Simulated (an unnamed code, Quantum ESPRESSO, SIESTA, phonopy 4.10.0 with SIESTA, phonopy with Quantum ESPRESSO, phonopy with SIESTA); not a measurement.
# LiH (Fm-3m): what a setting does to phonons from forces, part 2 of 3

Aim: how the phonons of LiH (Fm-3m) from displaced cells move with one setting.

Quantum ESPRESSO 7.5; DFT PBE, plane waves, GBRV ultrasoft pseudopotentials (first level; the others are named where they enter).

So far, highest optical zone-centre mode (no LO-TO term) (cm⁻¹): step 5 (from forces to phonons, Quantum ESPRESSO PBE (own cell)) 584; step 7 (force constants by phonopy, basis TZP) 605.

The database entry behind the starting cell differs from later determinations by our own check (the deuteride, about 0.2 % short), so it need not match the best structure at ambient conditions.

**9. Displaced cells, basis SZ**

Strictly confined atomic orbitals (SZ) keep the basis small; forces then carry an error of the basis and a ripple from the real-space grid.

This step: DFT PBE, numerical atomic orbitals (SZ), PseudoDojo norm-conserving pseudopotentials converted to PSML (SIESTA 5.4.2).

Input file forces.py:

```python
import os
import numpy as np
from ase.io import read, write
from ase.units import Rydberg
from ase.calculators.siesta import Siesta
from ase.calculators.siesta.parameters import Species
from glob import glob

def calculator(label):
    return Siesta(label='siesta', directory=label, command='mpirun -n 2 siesta < PREFIX.fdf > PREFIX.out', xc='PBE', basis_set='SZ',
                  energy_shift=0.002 * Rydberg, mesh_cutoff=800 * Rydberg, spin='non-polarized', pseudo_path=os.path.abspath('pseudo'), symlink_pseudos=True,
                  species=[Species(symbol=e, basis_set='SZ', pseudopotential=e + '.psml') for e in ['Li', 'H']],
                  fdf_arguments={'kgrid.MonkhorstPack': ['8 0 0 0.0', '0 8 0 0.0', '0 0 8 0.0'], 'SCF.DM.Tolerance': 1e-6, 'MaxSCFIterations': 200, 'SCF.MustConverge': True,
                                 'ElectronicTemperature': '0.01 eV', 'SCF.Mixer.Weight': 0.2, 'SCF.Mixer.History': 8, 'Diag.ParallelOverK': True, 'PAO.Polarization.NonPerturbative': True,
                                 'Grid.CellSampling': ['0.5 0.5 0.0', '0.5 0.0 0.5', '0.0 0.5 0.5']})

forces = []
for name in sorted(glob('POSCAR-*')):
    atoms = read(name, format='vasp')
    atoms.calc = calculator(name.replace('POSCAR', 'disp'))
    forces.append(atoms.get_forces())
    print(name, 'energy', round(atoms.get_potential_energy(), 6), 'eV  largest force', round(float(abs(forces[-1]).max()), 5), 'eV/A', flush=True)
np.save('forces.npy', np.array(forces))
```

Input file POSCAR:

```
Li H 
 1.0000000000000000
    -2.0036186999999992    0.0000000000000000    2.0036186999999996
     0.0000000000000000    2.0036186999999979    2.0036186999999992
    -2.0036186999999992    2.0036186999999979    0.0000000000000000
 Li  H  
   1   1
Direct
  0.0000000000000000  0.0000000000000000  0.0000000000000000
  0.5000000000000000  0.5000000000000001  0.5000000000000000
```

Input file displace.py:

```python
import phonopy
from phonopy.interface.calculator import read_crystal_structure, write_supercells_with_displacements

cell, info = read_crystal_structure('POSCAR', interface_mode='vasp')
ph = phonopy.Phonopy(cell, supercell_matrix=[1, 1, 1], primitive_matrix='P')
ph.generate_displacements(distance=0.02)
write_supercells_with_displacements('vasp', ph.supercell, ph.supercells_with_displacements)
ph.save('phonopy_disp.yaml')
print(len(ph.supercells_with_displacements), 'displaced supercells of', len(ph.supercell), 'atoms')
```

On the command line:

```console
$ python displace.py
$ python forces.py
```

The log of the run:

```text
POSCAR-001 energy -211.945736 eV  largest force 0.01871 eV/A
POSCAR-002 energy -211.945738 eV  largest force 0.01868 eV/A
```

The largest force component is 0.019 eV/Å.

**10. Force constants by phonopy, basis SZ**

Input file phonons.py:

```python
import numpy as np
import phonopy

ph = phonopy.load('phonopy_disp.yaml', produce_fc=False, is_nac=False)
f = np.load('forces.npy')
ph.forces = f - f.mean(axis=1, keepdims=True)
ph.produce_force_constants()
ph.symmetrize_force_constants()
ph.run_qpoints([[0, 0, 0]])
print('THz', np.round(ph.qpoints.frequencies[0], 3))
ph.set_irreps([0, 0, 0], degeneracy_tolerance=0.05)
ph.show_irreps()
```

On the command line:

```console
$ python phonons.py
```

The log of the run:

```text
THz [-0.     0.     0.    19.151 19.151 19.151]

-------------------------------
  Irreducible representations
-------------------------------
q-point: [0. 0. 0.]
Point group: m-3m
Point group at q-point: m-3m

Original rotation matrices:

     1         2         3         4         5         6
 --------  --------  --------  --------  --------  --------
  1  0  0  -1  0  0   1  1  1  -1 -1 -1   0  1  0   0 -1  0
  0  1  0   0 -1  0   0  0 -1   0  0  1   1  0  0  -1  0  0
  0  0  1   0  0 -1  -1  0  0   1  0  0  -1 -1 -1   1  1  1

     7         8         9        10        11        12
 --------  --------  --------  --------  --------  --------
[...]
13        14        15        16        17        18
 --------  --------  --------  --------  --------  --------
[...]
37        38        39        40        41        42
[...]
43        44        45        46        47        48
[...]
Transformation matrix:

-0.500  0.000 -0.500
 0.000  0.500  0.500
 0.500  0.500  0.000

[...]
C4        S4       C4^2       sgh       C2        sgd
[...]
C4^2       sgh       C2        sgd       C3        S6
[...]
C2        sgd       C3        S6        C4        S4
[...]
C3        S6        C2        sgd       C3        S6
[...]
C4        S4        C3        S6        C4        S4
[...]
C3        S6        C2        sgd       C3        S6
 --------  --------  --------  --------  --------  --------
[...]
C2        sgd       C3        S6        C4        S4
 --------  --------  --------  --------  --------  --------
[...]
0  0 -1   0  0  1   0  0 -1   0  0  1   0  0 -1   0  0  1
  0 -1  0   0  1  0  -1  0  0   1  0  0   0  1  0   0 -1  0

Character table:

  1 (  -0.000): T1u
    ( 3,   0.0) ( 3, 180.0) ( 1,   0.0) ( 1, 180.0) ( 1, 180.0) ( 1,   0.0)
    ( 1,   0.0) ( 1, 180.0) ( 1, 180.0) ( 1,   0.0) ( 1, 180.0) ( 1,   0.0)
    ( 1, 180.0) ( 1,   0.0) ( 1, 180.0) ( 1,   0.0) ( 0,   0.0) ( 0,   0.0)
[...]
4 (  19.151): T1u
[...]
( 0,   0.0) ( 0,   0.0) ( 1, 180.0) ( 1,   0.0) ( 0,   0.0) ( 0,   0.0)
    ( 1, 180.0) ( 1,   0.0) ( 0,   0.0) ( 0,   0.0) ( 1,   0.0) ( 1, 180.0)
```

The highest optical mode goes from 584 cm⁻¹ in the first run to 639 cm⁻¹ in the same cell.

**11. Side by side: Quantum ESPRESSO PBE GBRV ultrasoft 45 (own cell) and SIESTA PBE SZ**

Worked out from the results:

- root-mean-square difference: 54.65 cm⁻¹
- largest difference: 54.65 cm⁻¹

Optical modes, paired by symmetry label. Frequencies side by side, by row:

| q (reciprocal lattice) | mode | Quantum ESPRESSO PBE GBRV ultrasoft 45 (own cell) (cm⁻¹) | SIESTA PBE SZ (cm⁻¹) |
| --- | --- | --- | --- |
| 0 0 0 | 4 | 584.1 | 638.8 |
| 0 0 0 | 5 | 584.1 | 638.8 |
| 0 0 0 | 6 | 584.1 | 638.8 |

The largest difference on the solved modes is 54.6 cm⁻¹, 9.4 % of the first level's highest frequency, on a mode that goes from 584 to 639 cm⁻¹.

**12. Forces on displaced atoms, basis SZP**

Strictly confined atomic orbitals (SZP) keep the basis small; forces then carry an error of the basis and a ripple from the real-space grid.

This step: DFT PBE, numerical atomic orbitals (SZP), PseudoDojo norm-conserving pseudopotentials converted to PSML (SIESTA 5.4.2).

forces.py, as its differences from that of step 9:

```diff
@@ -9,5 +9,5 @@
 def calculator(label):
-    return Siesta(label='siesta', directory=label, command='mpirun -n 2 siesta < PREFIX.fdf > PREFIX.out', xc='PBE', basis_set='SZ',
+    return Siesta(label='siesta', directory=label, command='mpirun -n 2 siesta < PREFIX.fdf > PREFIX.out', xc='PBE', basis_set='SZP',
                   energy_shift=0.002 * Rydberg, mesh_cutoff=800 * Rydberg, spin='non-polarized', pseudo_path=os.path.abspath('pseudo'), symlink_pseudos=True,
-                  species=[Species(symbol=e, basis_set='SZ', pseudopotential=e + '.psml') for e in ['Li', 'H']],
+                  species=[Species(symbol=e, basis_set='SZP', pseudopotential=e + '.psml') for e in ['Li', 'H']],
                   fdf_arguments={'kgrid.MonkhorstPack': ['8 0 0 0.0', '0 8 0 0.0', '0 0 8 0.0'], 'SCF.DM.Tolerance': 1e-6, 'MaxSCFIterations': 200, 'SCF.MustConverge': True,
```

POSCAR is that of step 9.

displace.py is that of step 9.

On the command line:

```console
$ python displace.py
$ python forces.py
```

The log of the run:

```text
POSCAR-001 energy -212.594421 eV  largest force 0.0174 eV/A
POSCAR-002 energy -212.594423 eV  largest force 0.01737 eV/A
```

Hardware: 2 MPI ranks.

The largest force component is 0.017 eV/Å.

**13. Force constants by phonopy, basis SZP**

phonons.py is that of step 10.

On the command line:

```console
$ python phonons.py
```

The log of the run:

```text
THz [ 0.     0.     0.    18.467 18.467 18.467]

-------------------------------
  Irreducible representations
-------------------------------
q-point: [0. 0. 0.]
Point group: m-3m
Point group at q-point: m-3m

Original rotation matrices:

     1         2         3         4         5         6
 --------  --------  --------  --------  --------  --------
  1  0  0  -1  0  0   1  1  1  -1 -1 -1   0  1  0   0 -1  0
  0  1  0   0 -1  0   0  0 -1   0  0  1   1  0  0  -1  0  0
  0  0  1   0  0 -1  -1  0  0   1  0  0  -1 -1 -1   1  1  1

     7         8         9        10        11        12
 --------  --------  --------  --------  --------  --------
[...]
13        14        15        16        17        18
 --------  --------  --------  --------  --------  --------
[...]
37        38        39        40        41        42
[...]
43        44        45        46        47        48
[...]
Transformation matrix:

-0.500  0.000 -0.500
 0.000  0.500  0.500
 0.500  0.500  0.000

[...]
C4        S4       C4^2       sgh       C2        sgd
[...]
C4^2       sgh       C2        sgd       C3        S6
[...]
C2        sgd       C3        S6        C4        S4
[...]
C3        S6        C2        sgd       C3        S6
[...]
C4        S4        C3        S6        C4        S4
[...]
C3        S6        C2        sgd       C3        S6
 --------  --------  --------  --------  --------  --------
[...]
C2        sgd       C3        S6        C4        S4
 --------  --------  --------  --------  --------  --------
[...]
0  0 -1   0  0  1   0  0 -1   0  0  1   0  0 -1   0  0  1
  0 -1  0   0  1  0  -1  0  0   1  0  0   0  1  0   0 -1  0

Character table:

  1 (  -0.000): T1u
    ( 3,   0.0) ( 3, 180.0) ( 1,   0.0) ( 1, 180.0) ( 1, 180.0) ( 1,   0.0)
    ( 1,   0.0) ( 1, 180.0) ( 1, 180.0) ( 1,   0.0) ( 1, 180.0) ( 1,   0.0)
    ( 1, 180.0) ( 1,   0.0) ( 1, 180.0) ( 1,   0.0) ( 0,   0.0) ( 0,   0.0)
[...]
4 (  18.467): T1u
[...]
( 0,   0.0) ( 0,   0.0) ( 1, 180.0) ( 1,   0.0) ( 0,   0.0) ( 0,   0.0)
    ( 1, 180.0) ( 1,   0.0) ( 0,   0.0) ( 0,   0.0) ( 1,   0.0) ( 1, 180.0)
```

The highest optical mode goes from 584 cm⁻¹ in the first run to 616 cm⁻¹ in the same cell.

**14. Side by side: Quantum ESPRESSO PBE GBRV ultrasoft 45 (own cell) and SIESTA PBE SZP**

Worked out from the results:

| Item | Value |
| --- | --- |
| root-mean-square difference | 31.84 cm⁻¹ |
| largest difference | 31.84 cm⁻¹ |

Optical modes, paired by symmetry label. Frequencies side by side, by row:

| q (reciprocal lattice) | mode | Quantum ESPRESSO PBE GBRV ultrasoft 45 (own cell) (cm⁻¹) | SIESTA PBE SZP (cm⁻¹) |
| --- | --- | --- | --- |
| 0 0 0 | 4 | 584.1 | 616 |
| 0 0 0 | 5 | 584.1 | 616 |
| 0 0 0 | 6 | 584.1 | 616 |

The largest difference on the solved modes is 31.8 cm⁻¹, 5.5 % of the first level's highest frequency, on a mode that goes from 584 to 616 cm⁻¹.

**15. Forces on displaced atoms, basis DZ**

Strictly confined atomic orbitals (DZ) keep the basis small; forces then carry an error of the basis and a ripple from the real-space grid.

This step: DFT PBE, numerical atomic orbitals (DZ), PseudoDojo norm-conserving pseudopotentials converted to PSML (SIESTA 5.4.2).

forces.py, as its differences from that of step 12:

```diff
@@ -9,5 +9,5 @@
 def calculator(label):
-    return Siesta(label='siesta', directory=label, command='mpirun -n 2 siesta < PREFIX.fdf > PREFIX.out', xc='PBE', basis_set='SZP',
+    return Siesta(label='siesta', directory=label, command='mpirun -n 2 siesta < PREFIX.fdf > PREFIX.out', xc='PBE', basis_set='DZ',
                   energy_shift=0.002 * Rydberg, mesh_cutoff=800 * Rydberg, spin='non-polarized', pseudo_path=os.path.abspath('pseudo'), symlink_pseudos=True,
-                  species=[Species(symbol=e, basis_set='SZP', pseudopotential=e + '.psml') for e in ['Li', 'H']],
+                  species=[Species(symbol=e, basis_set='DZ', pseudopotential=e + '.psml') for e in ['Li', 'H']],
                   fdf_arguments={'kgrid.MonkhorstPack': ['8 0 0 0.0', '0 8 0 0.0', '0 0 8 0.0'], 'SCF.DM.Tolerance': 1e-6, 'MaxSCFIterations': 200, 'SCF.MustConverge': True,
```

POSCAR is that of step 12.

displace.py is that of step 12.

On the command line:

```console
$ python displace.py
$ python forces.py
```

The log of the run:

```text
POSCAR-001 energy -212.412949 eV  largest force 0.03094 eV/A
POSCAR-002 energy -212.412952 eV  largest force 0.0309 eV/A
```

The largest force component is 0.031 eV/Å.

**16. Force constants by phonopy, basis DZ**

phonons.py is that of step 13.

On the command line:

```console
$ python phonons.py
```

The log of the run:

```text
THz [ 0.     0.     0.    24.635 24.635 24.635]

-------------------------------
  Irreducible representations
-------------------------------
q-point: [0. 0. 0.]
Point group: m-3m
Point group at q-point: m-3m

Original rotation matrices:

     1         2         3         4         5         6
 --------  --------  --------  --------  --------  --------
  1  0  0  -1  0  0   1  1  1  -1 -1 -1   0  1  0   0 -1  0
  0  1  0   0 -1  0   0  0 -1   0  0  1   1  0  0  -1  0  0
  0  0  1   0  0 -1  -1  0  0   1  0  0  -1 -1 -1   1  1  1

     7         8         9        10        11        12
 --------  --------  --------  --------  --------  --------
[...]
13        14        15        16        17        18
 --------  --------  --------  --------  --------  --------
[...]
37        38        39        40        41        42
[...]
43        44        45        46        47        48
[...]
Transformation matrix:

-0.500  0.000 -0.500
 0.000  0.500  0.500
 0.500  0.500  0.000

[...]
C4        S4       C4^2       sgh       C2        sgd
[...]
C4^2       sgh       C2        sgd       C3        S6
[...]
C2        sgd       C3        S6        C4        S4
[...]
C3        S6        C2        sgd       C3        S6
[...]
C4        S4        C3        S6        C4        S4
[...]
C3        S6        C2        sgd       C3        S6
 --------  --------  --------  --------  --------  --------
[...]
C2        sgd       C3        S6        C4        S4
 --------  --------  --------  --------  --------  --------
[...]
0  0 -1   0  0  1   0  0 -1   0  0  1   0  0 -1   0  0  1
  0 -1  0   0  1  0  -1  0  0   1  0  0   0  1  0   0 -1  0

Character table:

  1 (  -0.000): T1u
    ( 3,   0.0) ( 3, 180.0) ( 1,   0.0) ( 1, 180.0) ( 1, 180.0) ( 1,   0.0)
    ( 1,   0.0) ( 1, 180.0) ( 1, 180.0) ( 1,   0.0) ( 1, 180.0) ( 1,   0.0)
    ( 1, 180.0) ( 1,   0.0) ( 1, 180.0) ( 1,   0.0) ( 0,   0.0) ( 0,   0.0)
[...]
4 (  24.635): T1u
[...]
( 0,   0.0) ( 0,   0.0) ( 1, 180.0) ( 1,   0.0) ( 0,   0.0) ( 0,   0.0)
    ( 1, 180.0) ( 1,   0.0) ( 0,   0.0) ( 0,   0.0) ( 1,   0.0) ( 1, 180.0)
```

The highest optical mode goes from 584 cm⁻¹ in the first run to 822 cm⁻¹ in the same cell.

**17. The two compared: Quantum ESPRESSO PBE GBRV ultrasoft 45 (own cell) and SIESTA PBE DZ**

Numbers from this step:

```yaml
root_mean_square_difference: 237.6 cm⁻¹
largest_difference: 237.6 cm⁻¹
```

Optical modes, paired by symmetry label. Frequencies side by side, by row:

| q (reciprocal lattice) | mode | Quantum ESPRESSO PBE GBRV ultrasoft 45 (own cell) (cm⁻¹) | SIESTA PBE DZ (cm⁻¹) |
| --- | --- | --- | --- |
| 0 0 0 | 4 | 584.1 | 821.8 |
| 0 0 0 | 5 | 584.1 | 821.8 |
| 0 0 0 | 6 | 584.1 | 821.8 |

The largest difference on the solved modes is 237.6 cm⁻¹, 41 % of the first level's highest frequency, on a mode that goes from 584 to 822 cm⁻¹.

(Part 2 of 3 ends here.)

[Host names and launcher messages were left out of these logs when they were recorded.]

[Logs are printed without paths, hosts, clocks, repeated set-up lines and the standing remarks that a program may print on its own settings, such as how far it seeks lower states.]

[Hosts, paths, dates, database ids (printed as entryN), source tags and the programs' standing remarks are cut or masked in the printed files.]
